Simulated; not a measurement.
# Magnetic state of CeSiPt3 from several starts, part 3 of 3

Wanted: the moments of CeSiPt3 and the energy of each order that was tried.

Plane-wave spin-polarised DFT; first run at PBE with U = 6 eV on Ce f; each input names its own settings.

So far, largest site moment (μB): step 2 (run 1 (ferro +)) 0.984; step 7 (order 6, typed as antiferro q=(1/2,1/2,1/2) +−) 0.983; step 8 (order 7, typed as ferro +) 0.984; step 9 (start 8: antiferro q=(0,0,1/2) +−) 0.981; step 10 (order 9, typed as antiferro q=(0,1/2,0) +−) 0.981.

In doubt: a part-filled 4f shell, where there is one, can sit in one of many states (steps 11, 12), so energies may not be the lowest and differences between runs may mislead; couplings from runs with rigid moments are approximate, which bears on exchange couplings and what follows from them; derivatives with an open 4f shell can jump between states (in some of the runs), which bears on exchange couplings and what follows from them.

## Step 11: Run 10 (antiferro q=(1/2,1/2,0) +−)

Level of this step: PBE with U = 6 eV on Ce f; plane-wave spin-polarised DFT, collinear, default PAW files, self-consistent single point.

The same order again, its shells started from the orbital state of the lowest run.

Input file input.yaml:

```yaml
crystal:
  lattice:
    - [8.15366882, 0.0, 0.0]
    - [4.07683441, 4.07683441, 0.0]
    - [0.0, 0.0, 5.49257428]
  atoms:
    - { symbol: Ce, position: [0.0, 0.5, 0.7217771], spin: 1.0 }
    - { symbol: Ce, position: [0.5, 0.5, 0.7217771], spin: -1.0 }
    - { symbol: Si, position: [0.0, 0.0, 0.01082112] }
    - { symbol: Si, position: [0.5, 0.0, 0.01082112] }
    - { symbol: Pt, position: [0.25, 0.0, 0.23775441] }
    - { symbol: Pt, position: [0.75, 0.0, 0.23775441] }
    - { symbol: Pt, position: [0.75, 0.5, 0.23775441] }
    - { symbol: Pt, position: [0.25, 0.5, 0.23775441] }
    - { symbol: Pt, position: [0.0, 0.0, 0.59229295] }
    - { symbol: Pt, position: [0.5, 0.0, 0.59229295] }
magnetization:
  spin_polarized: true
kpoints:
  mp_grid: { grid: [5, 10, 8] }
hamiltonian:
  xc: pbe
  hubbard:
    occupation_matrices:
      a0_more:
        matrix:
          - [0.0058, 0.0, 0.0, 0.0, 0.0, 0.0, 0.0]
          - [0.0, 0.0091, 0.0, 0.0, 0.0, 0.0041, 0.0]
          - [0.0, 0.0, 0.0091, 0.0, 0.0, 0.0, -0.0041]
          - [0.0, 0.0, 0.0, 0.9936, 0.0, 0.0, 0.0]
          - [0.0, 0.0, 0.0, 0.0, 0.0067, 0.0, 0.0]
          - [0.0, 0.0041, 0.0, 0.0, 0.0, 0.0113, 0.0]
          - [0.0, 0.0, -0.0041, 0.0, 0.0, 0.0, 0.0113]
      a0_less:
        matrix:
          - [0.0053, 0.0, 0.0, 0.0, 0.0, 0.0, 0.0]
          - [0.0, 0.008, 0.0, 0.0, 0.0, 0.0031, 0.0]
          - [0.0, 0.0, 0.008, 0.0, 0.0, 0.0, -0.0031]
          - [0.0, 0.0, 0.0, 0.0044, 0.0, 0.0, 0.0]
          - [0.0, 0.0, 0.0, 0.0, 0.0064, 0.0, 0.0]
          - [0.0, 0.0031, 0.0, 0.0, 0.0, 0.0097, 0.0]
          - [0.0, 0.0, -0.0031, 0.0, 0.0, 0.0, 0.0097]
    sites:
      - { site: 0, l: f, u_eff: 6.0, starting_ns: [{ spin: up, occupation_matrix: a0_more }, { spin: down, occupation_matrix: a0_less }] }
      - { site: 1, l: f, u_eff: 6.0, starting_ns: [{ spin: up, occupation_matrix: a0_less }, { spin: down, occupation_matrix: a0_more }] }
scf:
  occupations: { method: fermi_dirac, width: 0.15 }
  lower_state_search: "off"
checkpoint:
  write: ground.run
  compress: false
  write_wavefunctions: false
  write_every: 100000
```

On the command line:

```sh
$ dft run input.yaml --threads 4 --pin off --max-ram 8192MiB --backend cpu --events-out ev --progress --plain --runs-dir out
```

Numbers of over 12 decimals in the logs are rounded to 6 here.

The log of the run:

```text
[...]
Crystal: 10 atoms, lattice volume = 182.580 Å³
Basis set: ecut = 420 eV, 3615 PW (Γ)
Bands: 86, of which v1, the nominal top of the filled ones, is band 70 counted from 1 (69 counted from 0)
Symmetry: 8 space group operations
[...]
k-points: 60 of 400 (time reversal used)
[...]
Starting moments: Σ|m| = 2 μB on 2 of 10 sites
[...]
k-point 1 ↑: bands = [... 66 lower, 16.6815, 17.0214, 17.6240, 17.8591, 17.8591, 18.4313, 18.4313, 18.9061, ... 15 higher]
  k-point 2 ↑: bands = [... 66 lower, 17.3877, 17.4669, 17.6240, 17.7842, 17.7842, 18.7071, 18.7071, 18.9040, ... 15 higher]
  k-point 59 ↓: bands = [... 66 lower, 16.1399, 17.2936, 17.3017, 17.9479, 17.9556, 18.9525, 18.9733, 19.3367, ... 15 higher]
Occupation matrices written to <dir>
[key lines of the parts left out:]
SCF converged after 15 iterations (13 of them on 86 bands)
Magnetization: 0.0000 μB (70.0000 up, 70.0000 down)
Free energy (F): -89569.829420 eV
Fermi energy:    17.994652 eV
```

Elapsed: 60 s, on 4 threads of Arm Neoverse V2, shared host; peak memory 1.7 GiB; 3.9 min of CPU time.

The run ends antiferromagnetic, with moments up to 0.980 μB, 0.0590 meV an atom above the first run in free energy.

It ends on the same state as the earlier run of this order.

## Step 12: Start 11: antiferro q=(0,1/2,1/2) +−

The same order again, its shells started from the orbital state of the lowest run.

input.yaml, the sections that differ from step 11:

```yaml
crystal:
  lattice:
    - [4.07683441, 0.0, 0.0]
    - [0.0, 8.15366882, 0.0]
    - [0.0, 4.07683441, 5.49257428]
  atoms:
    - { symbol: Ce, position: [0.5, 0.88911145, 0.7217771], spin: 1.0 }
    - { symbol: Ce, position: [0.5, 0.38911145, 0.7217771], spin: -1.0 }
    - { symbol: Si, position: [0.0, 0.99458944, 0.01082112] }
    - { symbol: Si, position: [0.0, 0.49458944, 0.01082112] }
    - { symbol: Pt, position: [0.5, 0.881122795, 0.23775441] }
    - { symbol: Pt, position: [0.5, 0.381122795, 0.23775441] }
    - { symbol: Pt, position: [0.0, 0.131122795, 0.23775441] }
    - { symbol: Pt, position: [0.0, 0.631122795, 0.23775441] }
    - { symbol: Pt, position: [0.0, 0.703853525, 0.59229295] }
    - { symbol: Pt, position: [0.0, 0.203853525, 0.59229295] }
kpoints:
  mp_grid: { grid: [9, 7, 7] }
# magnetization, hamiltonian, scf, checkpoint: as in step 11
```

The log of the run:

```text
[...]
Crystal: 10 atoms, lattice volume = 182.580 Å³
Basis set: ecut = 420 eV, 3603 PW (Γ)
Bands: 86, of which v1, the nominal top of the filled ones, is band 70 counted from 1 (69 counted from 0)
Symmetry: 4 space group operations
[...]
k-points: 80 of 441 (time reversal used)
[...]
Starting moments: Σ|m| = 2 μB on 2 of 10 sites
[...]
k-point 1 ↑: bands = [... 66 lower, 16.3788, 16.7739, 17.2015, 17.6236, 18.4715, 18.4720, 19.5817, 19.8589, ... 15 higher]
  k-point 2 ↑: bands = [... 66 lower, 16.5787, 17.5759, 17.6236, 18.0609, 18.7667, 18.7668, 19.0283, 19.3326, ... 15 higher]
  k-point 79 ↓: bands = [... 66 lower, 16.1288, 16.4771, 16.5707, 17.0337, 17.8888, 18.4924, 18.9722, 19.2792, ... 15 higher]
Occupation matrices written to <dir>
[key lines of the parts left out:]
SCF converged after 15 iterations (13 of them on 86 bands)
Magnetization: 0.0000 μB (70.0000 up, 70.0000 down)
Free energy (F): -89569.827715 eV
Fermi energy:    17.993722 eV
```

Wall time 81 s (4 threads); peak memory 2.1 GiB.

The run ends antiferromagnetic, with moments up to 0.981 μB, 0.229 meV an atom above the first run in free energy.

It ends on the same state as the earlier run of this order.

## Step 13: Energies of the orders

Lowest of the starts tried; no proof of the ground state. Ranking, by row:

```csv
typed order,final state,order kept,energy over the lowest (meV an atom),energy (meV a magnetic atom),largest moment (μB),net moment (μB a cell),atoms
"antiferro q=(1/2,1/2,1/2) +-",antiferromagnetic,yes,0,0,0.983,0,10
ferro +,ferromagnetic,yes,0.122,0.61,0.984,1.047,5
"antiferro q=(0,0,1/2) +-",antiferromagnetic,yes,0.135,0.674,0.981,0,10
"antiferro q=(0,1/2,0) +-",antiferromagnetic,yes,0.138,0.692,0.981,0,10
"antiferro q=(1/2,1/2,0) +-",antiferromagnetic,yes,0.181,0.904,0.98,0,10
"antiferro q=(0,1/2,1/2) +-",antiferromagnetic,yes,0.351,1.757,0.981,0,10
```

## Step 14: Do the couplings give these energies?

Couplings from a run on the lowest state (rigid moments), the nearest shells, then any above a tenth of the largest J:

```csv
pair,distance (Å),mean J (meV),range within the shell (meV)
Ce–Ce,4.08,-0.0262,0
Ce–Ce,5.49,-0.0641,0
Ce–Ce,5.77,-0.00328,0
Ce–Ce,6.84,0.0253,0
Ce–Ce,7.96,-0.00448,0
Ce–Ce,8.15,0.00149,0
Ce–Ce,9.12,-3.0e-4,0
Ce–Ce,9.83,-0.00154,0
Ce–Ce,10.99,0.00643,0
```

With E = −Σ J e·e over ordered pairs, summed pair by pair out to 11.53 Å, the orders cost (meV a magnetic atom):

```csv
typed order,self-consistent,from the couplings
"antiferro q=(1/2,1/2,1/2) +-",0.0,0.0
ferro +,0.6,0.6
"antiferro q=(0,0,1/2) +-",0.7,0.6
"antiferro q=(0,1/2,0) +-",0.7,0.6
"antiferro q=(1/2,1/2,0) +-",0.9,0.7
"antiferro q=(0,1/2,1/2) +-",1.8,0.3
```

## Step 15: What came out

```yaml
lowest_state_found: antiferromagnetic (typed antiferro q=(1/2,1/2,1/2) +−)
largest_site_moment_in_that_state: 0.983 μB
net_moment_a_cell_in_that_state: 0 μB
next_state: ferromagnetic, 0.610 meV a magnetic atom higher
```

Of the runs that finished, the antiferromagnetic state from the start «antiferro q=(1/2,1/2,1/2) +−» lies lowest, with moments up to 0.983 μB, 0.61 meV a magnetic atom below the next, a ferromagnetic state. The two lowest states lie so close that the mesh, the functional or spin–orbit coupling could swap them. The moments on Ce change by no more than 1 % between the orders, so they keep their size. The couplings rank the orders otherwise than the self-consistent runs; why was not tested. These are free energies at a smearing of 0.15 eV; extrapolated to zero width the step to the next state is 0.776 meV a magnetic atom.

Caveats: The k meshes of the cells are not all equivalent, which blurs small differences. Only free energies at a smearing of 0.15 eV are compared; with states at the Fermi level the differences shift at zero width. Only 6 distinct collinear end states were compared; further patterns, canted and longer-period orders are not in the ranking. Computed site moments are spin alone, inside a sphere; measured ones hold the orbital part as well. The cell is a computed entry of a database, at its computed volume; whether it is the phase that this substance takes at low temperature was not checked, so the results belong to this structure alone. The program's own search for lower states was off in the run that this rests on. Compounds of Ce, Sm and Yb can be of mixed valence; a U then imposes a local moment that the real crystal need not have. Open f shells have many stationary orbital fillings and no spin–orbit coupling acts here, so the state need not be the lowest and spin-only moments miss the orbital part.

Comparison with the measured values:

```
        quantity  measured  PBE with U = 6 eV on Ce f
moment (Ce) (μB)      0.17            0.98 (+478.5 %)
```

Measured values from arxiv:0808.2580 (2008).

How well it matches: The moment is off by +478.5 %. No cell relaxation is part of this session.

[Logs and program files are shortened in this print: banners, set-up blocks, solver, clock and traceback lines can be left out without a mark of their own.]

[Logs are printed without paths, hosts, clocks, repeated set-up lines and the standing remarks that a program may print on its own settings, such as how far it seeks lower states.]

[Hosts, paths, dates, database ids (printed as entryN), source tags and the programs' standing remarks are cut or masked in the printed files.]

[Where a cell is said to come from a database of computed structures, the database is the Materials Project.]
